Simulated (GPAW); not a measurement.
TlCl (Pm-3m), treated twice.

The database entry behind the starting cell differs from later determinations by our own check (0.1 to 0.3 % short, probably kX units), so it need not match the best structure at ambient conditions.

Symmetry: Pm-3m, No. 221, cubic system. The conventional cell has a = 3.834 Å, b = 3.834 Å, c = 3.834 Å, α = 90.00°, β = 90.00°, γ = 90.00°. Tl has 8 Cl at 3.32 Å nearest. Cl has 8 Tl at 3.32 Å nearest. Farther neighbours and most contacts between anions are not listed.

```xyz
2
Lattice="3.8340 0.0000 0.0000 0.0000 3.8340 0.0000 0.0000 0.0000 3.8340" Properties=species:S:1:pos:R:3 pbc="T T T"
Tl    0.0000    0.0000    0.0000
Cl    1.9170    1.9170    1.9170
```

The cell and positions come from the Crystallography Open Database and are kept as given unless a step says otherwise. Spin-orbit coupling is left out unless a run names it.

The first (GPAW, G0W0 on LDA, PAW, 4×4×4 mesh, 168 bands, screening to 120 eV, Godby-Needs plasmon pole) moved the gap on the mesh from 1.82 eV to 3.02 eV.

**Question.** What gap does the second give (GPAW, G0W0 on LDA, extrapolated in the cutoff, PAW, 4×4×4 mesh, screening to 200 eV, Godby-Needs plasmon pole)?

3.24 eV, that is +0.22 eV from the first. 

These stock PAW sets were not made for GW.

In the G0W0, extrapolated in the cutoff run levels were corrected at 2 k points alone, so a gap called «on the mesh» is the least over those, and an edge elsewhere would be missed.

Wall times in the study that this comes from, which may hold more runs than are used here (GPAW, LDA, TlCl, 2 atoms, cutoff 450 eV), all on 4 MPI ranks of Intel Xeon 6975P-C (Granite Rapids), shared host:

| run | k-mesh | bands | screening cutoff | frequencies | wall time |
| --- | --- | --- | --- | --- | --- |
| SCF | 6×6×6 | – | – | – | 5.7 s |
| states at fixed density | 4×4×4 | 371 | – | – | 9.3 s |
| G0W0 | 4×4×4 | 168 | 120 eV | plasmon pole | 45 s |
| G0W0 | 4×4×4 | – | 200 eV | plasmon pole | 8.4 min |

Each time is that of one step. Some steps read the files of earlier runs, which need not all be listed here.

[Paths, hosts, dates, memory and timing lines, banners, echoed tables and standing remarks are left out of the program output.]

[Logs are printed without paths, hosts, clocks, repeated set-up lines and the standing remarks that a program may print on its own settings, such as how far it seeks lower states.]

[Runs of the session that timed out or met a known fault of the program may be left out.]

[Hosts, paths, dates, database ids (printed as entryN), source tags and the programs' standing remarks are cut or masked in the printed files.]
